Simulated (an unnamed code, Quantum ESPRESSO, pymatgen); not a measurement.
# How much do settings move the PBEsol cell of FeSb2?

The experiment: a structure determination of FeSb2 (doi:10.3891/acta.chem.scand.23-3043, 1969; from the Crystallography Open Database) gives coordinates of symmetry Pnnm and, in the standard setting, a = 5.8328 Å, b = 6.5376 Å, c = 3.1973 Å; the temperature isn't stated. Of 2 other database entries left by a screen for date, conditions and known doubts (one for each paper, copies merged, outliers from papers on other subjects dropped), 1 agrees within 0.3 % on the edges; their volumes differ by -0.5 to +3.0 %. The paper may order the axes otherwise. The database also has entries of this formula in Pnn2, which weren't examined. The runs start from another database entry of the same phase, one of these (a = 5.8230 Å, b = 6.5230 Å, c = 3.1940 Å). The calculations give a static lattice, without the thermal and zero-point expansion that the measured cell holds, so a cell somewhat smaller than measured can be the better one. Before PBEsol is judged against this, how far do numerical settings move its result?

Program: the unnamed code. Level of theory: plane-wave DFT, scalar-relativistic, without spin-orbit coupling; levels PBEsol, program as each step says. Results are calculated unless marked as measured.

### 1. The structure

The structure is orthorhombic, space group Pnnm (No. 58). Conventional cell: a = 5.823 Å, b = 6.523 Å, c = 3.194 Å, α = 90.00°, β = 90.00°, γ = 90.00°. Nearest to Fe lie 6 Sb at 2.57 to 2.59 Å. Sb has 3 Fe at 2.57 to 2.59 Å nearest. Farther neighbours are not listed.

### 2. PBEsol, the base run

The work starts with PBEsol at the base settings of this series. The cutoff is 420 eV.

Input file input.yaml:

```yaml
crystal:
  lattice:
    - [5.823, 0.0, 0.0]
    - [0.0, 6.523, 0.0]
    - [0.0, 0.0, 3.194]
  atoms:
    - { symbol: Fe, position: [0.0, 0.0, 0.0], spin: 3.0 }
    - { symbol: Fe, position: [0.5, 0.5, 0.5], spin: 3.0 }
    - { symbol: Sb, position: [0.1882, 0.6437, 0.0] }
    - { symbol: Sb, position: [0.8118, 0.3563, 0.0] }
    - { symbol: Sb, position: [0.6882, 0.8563, 0.5] }
    - { symbol: Sb, position: [0.3118, 0.1437, 0.5] }
magnetization:
  spin_polarized: true
kpoints:
  mp_grid: { grid: [6, 5, 10] }
scf:
  occupations: { method: fermi_dirac, width: 0.05 }
hamiltonian:
  xc: pbesol
  pseudopotentials: { kind: paw, paw: { folder: soft_1 }, xc_functional: pbe }
relax:
  f_tol: 0.01
  max_steps: 60
  cell: { stress_tol: 0.02 }
output:
  forces: true
  stress: true
  write_density: true
  write_potential: true
  elf: true
  volumetric_format: npy
```

Run with:

```console
dft run input.yaml --threads 4 --pin off --max-ram 10240MiB --backend cpu --events-out ev --progress --plain --runs-dir out
```

Numbers of over 12 decimals in the logs are rounded to 6 here.

The log of the run:

```text
Engine: dft, aarch64-unknown-linux-gnu
Pseudopotentials: kind: paw
Pseudopotential: Fe, paw, valence charge 16, recommended cutoff 420 eV (normal), soft_1/Fe.paw
Pseudopotential: Sb, paw, valence charge 15, recommended cutoff 420 eV (normal), soft_1/Sb.paw
Functional definition: PBEsol
  exchange = pbesol_x
  correlation = pbesol_c
Crystal: 6 atoms, lattice volume = 121.319 Å³
Basis set: ecut = 420 eV, 2381 PW (Γ), exchange–correlation on 80×90×48 points (8 copies of the dense FFT grid, shifted against one another)
Bands: 59, of which v1, the nominal top of the filled ones, is band 46 counted from 1 (45 counted from 0)
Symmetry: 8 space group operations
Space group: Pnnm (ITA 58), of the structure as read, at distance tolerance 5.0e-5 Å
Magnetic group: BNS 58.393 (UNI 491), of the structure as read, at distance tolerance 5.0e-5 Å
k-points: 72 of 300
Non-local potential: Fe, projectors of the file, l = 0: 3, l = 1: 2, l = 2: 3, l = 3: 1
Non-local potential: Sb, projectors of the file, l = 0: 2, l = 1: 2, l = 2: 2, l = 3: 1
PAW form: soft (Blöchl's): semilocal exchange-correlation on the pseudo side does not see the compensation charge
PAW frozen core: Fe, regenerated for the run's functional, and the local potential with it (the file was generated under x = pbe(κ = 0.804, μ = 0.219515), c = pbe(β = 0.066725))
PAW frozen core: Sb, regenerated for the run's functional, and the local potential with it (the file was generated under x = pbe(κ = 0.804, μ = 0.219515), c = pbe(β = 0.066725))
PAW one-centre angular grid: Fe, 590 points (default); XC on 64 Gauss nodes
PAW one-centre angular grid: Sb, 590 points (default); XC on 64 Gauss nodes
Initial density: superposition of atomic densities (chi_scale 0.1, normalization cell)
Starting moments: Σ|m| = 6 μB on 2 of 6 sites
Initial wavefunctions: pseudopotential atomic-orbital guess
Functional: x = pbesol(κ = 0.804, μ = 0.123457), c = pbesol(β = 0.046)
iter 1 solved again at ethr=1.86e-3 eV; its pass at ethr=3.10e-3 eV (dr2=1.71e0 eV) is discarded
SCF iter   1: F=—  HF=-34527.809027 eV  |F-HF|=—  |Δ(HF+E_count)|=         —  Δρ=2.54e-2 (↑2.54e-2 ↓2.39e-2)  dr2=1.73e0  dr2_m=4.00e-1  M=4.018 μB ∫|m|=5.622 μB  β_m=0.30  ethr=1.86e-3  ⟨swp⟩=1.6  Hψ=43303  notcnv=0
Mixer restart at iter 1: flushing history
preconditioner: auto → Kerker (q_TF=auto, 2.605 Å⁻¹)  [metal: Δε(μ)=0.008 eV  Ē_g=20.785 eV  σ=0.050 eV  W_gap=0.04  n_scr=38 (ndim 8)  ℏωp=29.4 eV  f_vac=0.000  D(μ)=4.28/eV (n_scr^D=38)]
spin=Collinear: Kerker preconditioning applied to the charge; magnetization (m = ρ↑ − ρ↓) channel mixes plain (no charge-response kernel on spin).
SCF iter   2: F=—  HF=-34528.430744 eV  |F-HF|=—  |Δ(HF+E_count)|=   6.22e-1  Δρ=2.66e-2 (↑1.79e-2 ↓2.66e-2)  dr2=1.86e0  dr2_m=3.85e-1  M=3.749 μB ∫|m|=5.387 μB  β_m=0.65  ethr=1.86e-3  ⟨swp⟩=1.5  Hψ=8933  notcnv=0
SCF iter   3: F=—  HF=-34529.864095 eV  |F-HF|=—  |Δ(HF+E_count)|=    1.43e0  Δρ=2.81e-2 (↑1.49e-2 ↓2.81e-2)  dr2=1.68e0  dr2_m=4.22e-1  M=3.242 μB ∫|m|=4.938 μB  β_m=0.33  ethr=1.86e-3  ⟨swp⟩=2.7  Hψ=11300  notcnv=0
SCF iter   4: F=—  HF=-34530.431927 eV  |F-HF|=—  |Δ(HF+E_count)|=   5.68e-1  Δρ=1.68e-2 (↑1.67e-2 ↓1.68e-2)  dr2=5.04e-1  dr2_m=2.64e-1  M=2.749 μB ∫|m|=4.390 μB  β_m=0.28  ethr=1.82e-3  ⟨swp⟩=2.4  Hψ=11390  notcnv=0  defer=661
SCF iter   5: F=—  HF=-34530.669071 eV  |F-HF|=—  |Δ(HF+E_count)|=   2.37e-1  Δρ=1.85e-2 (↑1.85e-2 ↓5.75e-3)  dr2=2.76e-1  dr2_m=1.19e-1  M=2.350 μB ∫|m|=3.838 μB  β_m=0.88  ethr=5.48e-4  ⟨swp⟩=2.7  Hψ=12278  notcnv=0  defer=659
SCF iter   6: F=—  HF=-34530.780855 eV  |F-HF|=—  |Δ(HF+E_count)|=         —  Δρ=6.65e-3 (↑6.65e-3 ↓4.22e-3)  dr2=3.28e-2  dr2_m=2.91e-2  M=1.660 μB ∫|m|=2.545 μB  β_m=0.88  ethr=3.00e-4  ⟨swp⟩=2.9  Hψ=13736  notcnv=0  defer=679
Mixer restart at iter 6: flushing history
SCF iter   7: F=—  HF=-34530.789909 eV  |F-HF|=—  |Δ(HF+E_count)|=   9.05e-3  Δρ=8.71e-3 (↑3.88e-3 ↓8.71e-3)  dr2=1.38e-1  dr2_m=8.22e-3  M=1.622 μB ∫|m|=2.426 μB  β_m=0.87  ethr=3.56e-5  ⟨swp⟩=2.1  Hψ=16482  notcnv=0  defer=675
SCF iter   8: F=—  HF=-34530.808496 eV  |F-HF|=—  |Δ(HF+E_count)|=   1.86e-2  Δρ=9.15e-3 (↑9.15e-3 ↓2.10e-3)  dr2=6.03e-2  dr2_m=2.92e-2  M=1.500 μB ∫|m|=2.267 μB  β_m=0.20  ethr=3.56e-5  ⟨swp⟩=2.8  Hψ=17645  notcnv=0  defer=677
SCF iter   9: F=—  HF=-34530.788241 eV  |F-HF|=—  |Δ(HF+E_count)|=   2.03e-2  Δρ=4.14e-3 (↑4.14e-3 ↓3.08e-3)  dr2=1.61e-3  dr2_m=1.38e-2  M=1.493 μB ∫|m|=2.242 μB  β_m=0.65  ethr=3.56e-5  ⟨swp⟩=2.0  Hψ=16323  notcnv=0  defer=683
SCF iter  10: F=—  HF=-34530.788937 eV  |F-HF|=—  |Δ(HF+E_count)|=   6.96e-4  Δρ=4.16e-3 (↑4.16e-3 ↓2.14e-3)  dr2=5.33e-3  dr2_m=1.06e-2  M=1.292 μB ∫|m|=1.973 μB  β_m=0.45  ethr=1.75e-6  ⟨swp⟩=2.2  Hψ=16274  notcnv=0  defer=683
SCF iter  11: F=-34530.781849 eV  HF=-34530.796381 eV  |F-HF|=1.45e-2  |Δ(HF+E_count)|=   7.44e-3  Δρ=7.48e-3 (↑7.48e-3 ↓4.14e-3)  dr2=1.40e-2  dr2_m=3.63e-2  M=0.939 μB ∫|m|=1.521 μB  β_m=0.31  ethr=1.75e-6  ⟨swp⟩=2.2  Hψ=15853  notcnv=0  defer=684
[...]
SCF 1 converged in 28 iterations: F = -34530.818276 eV  dr2 = 1.27e-9
  greatest PAW one-centre occupation: 1.000 electrons in one spin orbital (limit 2), on the Fe atom at site 1 (counted from 0), in its partial waves of l = 1
relax step   1: F+E_penalty+E_count = -34530.81827639 eV  Δ(F+E_penalty+E_count) = +0.000e0 eV  max|allowed force component| = 2.696e-1 eV/Å  Δτ_max = 0.0000 Å  P = -4.903 GPa  Ω = 121.319 Å³  (28 SCF iters, dr2 threshold 1.00e-7 eV, accepted)
[...]
relax step   2: F+E_penalty+E_count = -34530.85232489 eV  Δ(F+E_penalty+E_count) = -3.405e-2 eV  max|allowed force component| = 2.261e-1 eV/Å  Δτ_max = 0.0453 Å  P = +3.788 GPa  Ω = 112.159 Å³  energy of the carried Pulay correction = +2.624e-3 eV  (11 SCF iters, dr2 threshold 6.00e-7 eV, accepted)
[...]
relax step   3: F+E_penalty+E_count = -34530.92545435 eV  Δ(F+E_penalty+E_count) = -7.313e-2 eV  max|allowed force component| = 2.240e-2 eV/Å  Δτ_max = 0.0281 Å  P = -0.310 GPa  Ω = 116.110 Å³  energy of the carried Pulay correction = +1.467e-3 eV  (10 SCF iters, dr2 threshold 6.00e-7 eV, accepted)
[...]
relax step   4: F+E_penalty+E_count = -34530.92781215 eV  Δ(F+E_penalty+E_count) = -2.358e-3 eV  max|allowed force component| = 1.011e-2 eV/Å  Δτ_max = 0.0057 Å  P = -0.082 GPa  Ω = 115.845 Å³  energy of the carried Pulay correction = +1.544e-3 eV  (8 SCF iters, dr2 threshold 6.00e-7 eV, accepted)
[...]
relax step   5: F+E_penalty+E_count = -34530.92788579 eV  Δ(F+E_penalty+E_count) = -7.364e-5 eV  max|allowed force component| = 2.967e-3 eV/Å  Δτ_max = 0.0006 Å  P = +0.000 GPa  Ω = 115.764 Å³  energy of the carried Pulay correction = +1.567e-3 eV  (9 SCF iters, dr2 threshold 3.67e-8 eV, accepted)
[...]
relax step   6: F+E_penalty+E_count = -34530.92788857 eV  Δ(F+E_penalty+E_count) = -2.779e-6 eV  max|allowed force component| = 1.346e-3 eV/Å  Δτ_max = 0.0002 Å  P = +0.000 GPa  Ω = 115.764 Å³  energy of the carried Pulay correction = +1.567e-3 eV  (8 SCF iters, dr2 threshold 1.10e-9 eV, accepted)
[...]
relax step   7: F+E_penalty+E_count = -34530.92618679 eV  Δ(F+E_penalty+E_count) = +1.702e-3 eV  max|allowed force component| = 1.332e-3 eV/Å  Δτ_max = 0.0000 Å  P = +0.007 GPa  Ω = 115.764 Å³  stress off target by 1.28e-2 GPa  SCF on the basis re-selected at this cell (its energy is not comparable with the rows above)  (12 SCF iters)
basis re-selected at this cell: Δ(F+E_penalty+E_count) = +1.702e-3 eV, ΔP = +0.006 GPa vs the last step (what re-selecting the basis moved, of the pressure what is left beyond the Pulay correction that the steps carried, after the strain that the cell walked since its last selection, with what the two solves' SCF thresholds leave and, on support functions, any second-order correction that the steps lacked; it is no m [...]
SCF converged after 12 iterations
Magnetization: 0.0000 μB (46.0000 up, 46.0000 down)
Absolute magnetization: 0.0000 μB (∫|ρ↑−ρ↓|, with the PAW one-centre terms)
Spin contamination: 0.0000 ħ² per cell (⟨S²⟩ above its minimum at these occupations)
Per-site moments (μB) at R_I (Å): [(2.835847692497393e-10, 1.042027), (2.8358469929702445e-10, 1.042027), (-2.2065825568793812e-11, 1.042027), (-2.206572770469471e-11, 1.042027), (-2.2065525115841626e-11, 1.042027), (-2.2065780300007986e-11, 1.042027)]
Free energy (F): -34530.926187 eV
Harris-Foulkes:  -34530.926187 eV  (|F-HF|=7.28e-12)
Internal energy: -34530.910571 eV  (E = F + TS)
E sigma→0 (E₀):  -34530.918379 eV
Entropy (-TS):   -0.015616 eV (-2.603 meV/atom)
Fermi energy:    14.433567 eV
--- Per-component energies (eV) ---
  E_band       = -925.152269
  E_kinetic    = 1331.302359
  E_local      = -10834.948269  (includes V_loc(G=0)·N_el)
  E_nonlocal   = 2153.761530
  E_hartree    = 4585.174680
  E_xc         = -617.193608
  E_vxc        = -653.257572  (∫ρ·V_xc dr)
  E_paw        = -20580.932528  (= ΣΔE_a)
  E_vpaw       = -2092.358480  (= ΣTr[D̂ρ^β])
  E_aug_tail   = -0.001414  (compensation charges beyond the density's cutoff)
  E_ewald      = -10569.759147
  E_core_change = 1.685824  (= ΣΔE_core)
  E_smearing   = -0.015616  (= −TS)
  E_closure    = 0.000000  (closes the sum)
  Σ components = -34530.926187   (vs F -34530.926187, Δ=0.00e0)
--- Forces (eV/Å), atoms counted from 1 ---
  atom   1  Fe    -0.00000000    -0.00000000    -0.00000000
  atom   2  Fe    -0.00000000    -0.00000000     0.00000000
  atom   3  Sb     0.00064132    -0.00133240    -0.00000000
  atom   4  Sb    -0.00064132     0.00133240     0.00000000
  atom   5  Sb     0.00064132     0.00133240    -0.00000000
  atom   6  Sb    -0.00064132    -0.00133240     0.00000000
  max |Σ_I F_I| component: 7.89e-31 eV/Å
--- Stress (GPa, compression-positive) ---
        0.000711       0.000000      -0.000000
        0.000000       0.012814      -0.000000
       -0.000000      -0.000000       0.006244
  P = ⅓ Tr σ = 0.0066 GPa (0.066 kbar)
--- Band table (eV; the first three rows and the last of 144) ---
  k-point 0 ↑: bands = [... 42 lower, 13.8029, 14.0777, 14.1087, 14.1959, 15.5579, 16.8536, 18.3246, 18.8027, ... 9 higher]
  k-point 1 ↑: bands = [... 42 lower, 13.7869, 13.9744, 14.0450, 14.1842, 15.4569, 15.8695, 18.1978, 18.2151, ... 9 higher]
  k-point 2 ↑: bands = [... 42 lower, 13.7123, 13.7173, 13.8629, 14.1087, 14.5762, 15.6287, 16.4079, 17.0111, ... 9 higher]
  k-point 71 ↓: bands = [... 42 lower, 13.5497, 13.5497, 14.4635, 14.4635, 14.7339, 14.7339, 16.4391, 16.4391, ... 9 higher]
--- Relaxed structure (6 steps of the walk, 6 accepted, 1 SCFs on fresh bases) ---
  F+E_penalty+E_count = -34530.92618679 eV   max|allowed force component| = 1.332e-3 eV/Å   (the final SCF, on the basis selected at the relaxed cell)
  cell:  # Å, volume = 115.7640 Å³
    - [5.772447, 0, 0]
    - [0, 6.429015, 0]
    - [0, 0, 3.119387]
  atoms:
    - { symbol: Fe, position: [1.1326744317282272e-19, 1.994546385072214e-19, 0] }
    - { symbol: Fe, position: [0.5, 0.5, 0.5] }
    - { symbol: Sb, position: [0.191007, 0.646477, 0] }
    - { symbol: Sb, position: [0.808993, 0.353523, 0] }
    - { symbol: Sb, position: [0.691007, 0.853523, 0.5] }
    - { symbol: Sb, position: [0.308993, 0.146477, 0.5] }
```

It took 2.9 min on 4 threads of Arm Neoverse V1, shared host; peak memory 0.98 GiB; 11 min of CPU time.

The PAW files were generated with PBE; the program regenerates their frozen core and local potential for this functional.

Relaxation path:

```tsv
step	energy less that of the first step (eV)	largest force component (eV/Å)	pressure (GPa)	volume (Å³)
1	0.0000	0.2696	-4.90	121.32
2	-0.0340	0.2261	3.79	112.16
3	-0.1072	0.0224	-0.31	116.11
4	-0.1095	0.0101	-0.08	115.84
5	-0.1096	0.0030	0.00	115.76
6	-0.1096	0.0013	0.00	115.76
7*	-0.1079	0.0013	0.01	115.76
```

Relaxation steps marked * repeat the geometry before them on a plane-wave basis chosen anew for their cell, so energy and pressure can jump there.

The run keeps the 8 symmetry operations that it works with, so distortions that break them were not tested.

```tsv
conventional cell, symmetrised	before	after	change
a (Å)	5.823	5.772	-0.9 %
b (Å)	6.523	6.429	-1.4 %
c (Å)	3.194	3.119	-2.3 %
volume (Å³/atom)	20.22	19.29	-4.6 %
```

The atoms that moved most (Å, as changes of fractional coordinates times the final cell):

```tsv
atom	dx	dy	dz	length
Sb5	0.016	-0.018	0.000	0.024
Sb6	-0.016	0.018	0.000	0.024
Sb3	0.016	0.018	0.000	0.024
Sb4	-0.016	-0.018	0.000	0.024
```

Final coordinates:

```
Fe Sb
1.0
     5.77245    0.00000    0.00000
     0.00000    6.42902    0.00000
     0.00000    0.00000    3.11939
Fe Sb
2 4
Direct
  0.00000 0.00000 0.00000
  0.50000 0.50000 0.50000
  0.19101 0.64648 0.00000
  0.80899 0.35352 0.00000
  0.69101 0.85352 0.50000
  0.30899 0.14648 0.50000
```

Conventional cell: a = 5.7725 Å (-1.03 %), b = 6.4290 Å (-1.66 %), c = 3.1194 Å (-2.44 %); volume 19.294 Å³ an atom; the starting moments died out.

PBEsol: volume error -5.1 %.

### 3. PBEsol, k-mesh 3×2×5

This run takes the base input with another k-mesh, to see whether the cell has converged in Brillouin-zone sampling.

input.yaml, as its differences from that of step 2:

```diff
@@ -15,3 +15,3 @@
 kpoints:
-  mp_grid: { grid: [6, 5, 10] }
+  mp_grid: { grid: [3, 2, 5] }
 scf:
@@ -28,5 +28 @@
   stress: true
-  write_density: true
-  write_potential: true
-  elf: true
-  volumetric_format: npy
```

The log of the run:

```text
[...]
Crystal: 6 atoms, lattice volume = 121.319 Å³
Basis set: ecut = 420 eV, 2381 PW (Γ), exchange–correlation on 80×90×48 points (8 copies of the dense FFT grid, shifted against one another)
Bands: 59, of which v1, the nominal top of the filled ones, is band 46 counted from 1 (45 counted from 0)
Symmetry: 8 space group operations
[...]
- [5.749307, 0, 0]
    - [0, 6.442893, 0]
    - [0, 0, 3.129093]
  atoms:
    - { symbol: Fe, position: [1.4895444581631554e-19, -1.7729301200641903e-19, 0] }
    - { symbol: Fe, position: [0.5, 0.5, 0.5] }
    - { symbol: Sb, position: [0.191077, 0.646869, 0] }
    - { symbol: Sb, position: [0.808923, 0.353131, 0] }
    - { symbol: Sb, position: [0.691077, 0.853131, 0.5] }
    - { symbol: Sb, position: [0.308923, 0.146869, 0.5] }
[key lines of the parts left out:]
SCF converged after 9 iterations
Magnetization: -0.0000 μB (46.0000 up, 46.0000 down)
Free energy (F): -34530.866016 eV
Fermi energy:    14.387486 eV
P = ⅓ Tr σ = 0.0056 GPa (0.056 kbar)
```

The job ended after 31 s (4 threads; peak memory 0.56 GiB).

Conventional cell: a = 5.7493 Å (-1.43 %), b = 6.4429 Å (-1.45 %), c = 3.1291 Å (-2.13 %); volume 19.318 Å³ an atom; the starting moments died out.

PBEsol, k-mesh 3×2×5: volume error -4.9 %, against -5.1 % for PBEsol; the edges move by 0.40 % at most.

### 4. PBEsol, cutoff 300 eV

This run takes the base input with another plane-wave cutoff. Stress converges more slowly with the basis than energy does, so cells feel a low cutoff first.

input.yaml, as its differences from that of step 3:

```diff
@@ -15,3 +15,3 @@
 kpoints:
-  mp_grid: { grid: [3, 2, 5] }
+  mp_grid: { grid: [6, 5, 10] }
 scf:
@@ -28 +28,3 @@
   stress: true
+basis:
+  ecutwfc: 300
```

The log of the run:

```text
Warning: basis.ecutwfc = 300 eV is below the records' recommended 420 eV, and the density's cutoff is lower with it unless basis.ecutrho_ratio is high enough to keep the records' density cutoff: compare with a run at a higher cutoff
[...]
Crystal: 6 atoms, lattice volume = 121.319 Å³
[...]
cell:  # Å, volume = 116.5572 Å³
    - [5.785674, 0, 0]
    - [0, 6.442546, 0]
    - [0, 0, 3.126997]
  atoms:
    - { symbol: Fe, position: [0, 0, 0] }
    - { symbol: Fe, position: [0.5, 0.500000, 0.500000] }
    - { symbol: Sb, position: [0.190729, 0.646397, 0] }
    - { symbol: Sb, position: [0.809271, 0.353603, 0] }
    - { symbol: Sb, position: [0.690729, 0.853603, 0.500000] }
    - { symbol: Sb, position: [0.309271, 0.146397, 0.500000] }
[key lines of the parts left out:]
SCF converged after 10 iterations
Magnetization: 0.0000 μB (46.0000 up, 46.0000 down)
Free energy (F): -34530.233134 eV
Fermi energy:    14.296488 eV
P = ⅓ Tr σ = -0.0021 GPa (-0.021 kbar)
```

Elapsed: 4.1 min, on 4 threads; peak memory 0.74 GiB; 16 min of CPU time.

Conventional cell: a = 5.7857 Å (-0.81 %), b = 6.4425 Å (-1.45 %), c = 3.1270 Å (-2.20 %); volume 19.426 Å³ an atom; the starting moments died out.

PBEsol, cutoff 300 eV: volume error -4.4 %, against -5.1 % for PBEsol; the edges move by 0.24 % at most.

### 5. PBEsol, cutoff 600 eV

This run takes the base input with another plane-wave cutoff. Stress converges more slowly with the basis than energy does, so cells feel a low cutoff first.

input.yaml, as its differences from that of step 4:

```diff
@@ -29,2 +29,2 @@
 basis:
-  ecutwfc: 300
+  ecutwfc: 600
```

The log of the run:

```text
[...]
Crystal: 6 atoms, lattice volume = 121.319 Å³
Basis set: ecut = 600 eV, 4073 PW (Γ), exchange–correlation on 96×108×54 points (8 copies of the dense FFT grid, shifted against one another)
Bands: 59, of which v1, the nominal top of the filled ones, is band 46 counted from 1 (45 counted from 0)
Symmetry: 8 space group operations
[...]
cell:  # Å, volume = 115.7585 Å³
    - [5.772374, 0, 0]
    - [0, 6.428879, 0]
    - [0, 0, 3.119342]
  atoms:
    - { symbol: Fe, position: [0, 0, 0] }
    - { symbol: Fe, position: [0.5, 0.5, 0.5] }
    - { symbol: Sb, position: [0.191009, 0.646476, 0] }
    - { symbol: Sb, position: [0.808991, 0.353524, 0] }
    - { symbol: Sb, position: [0.691009, 0.853524, 0.5] }
    - { symbol: Sb, position: [0.308991, 0.146476, 0.5] }
[key lines of the parts left out:]
SCF converged after 11 iterations
Magnetization: 0.0000 μB (46.0000 up, 46.0000 down)
Free energy (F): -34530.936005 eV
Fermi energy:    14.433659 eV
P = ⅓ Tr σ = 0.0007 GPa (0.007 kbar)
```

Wall time 4.5 min (4 threads); peak memory 1.4 GiB; 18 min of CPU time.

Conventional cell: a = 5.7724 Å (-1.04 %), b = 6.4289 Å (-1.66 %), c = 3.1193 Å (-2.44 %); volume 19.293 Å³ an atom; the starting moments died out.

PBEsol, cutoff 600 eV: volume error -5.1 %, against -5.1 % for PBEsol; the edges move by 0.00 % at most.

[end of part 1 of 2]

[Logs are printed without paths, hosts, clocks, repeated set-up lines and the standing remarks that a program may print on its own settings, such as how far it seeks lower states.]

[Hosts, paths, dates, database ids (printed as entryN), source tags and the programs' standing remarks are cut or masked in the printed files.]

[Quantum ESPRESSO's closing line is left out.]

[This study's Quantum ESPRESSO runs used version 7.5.]
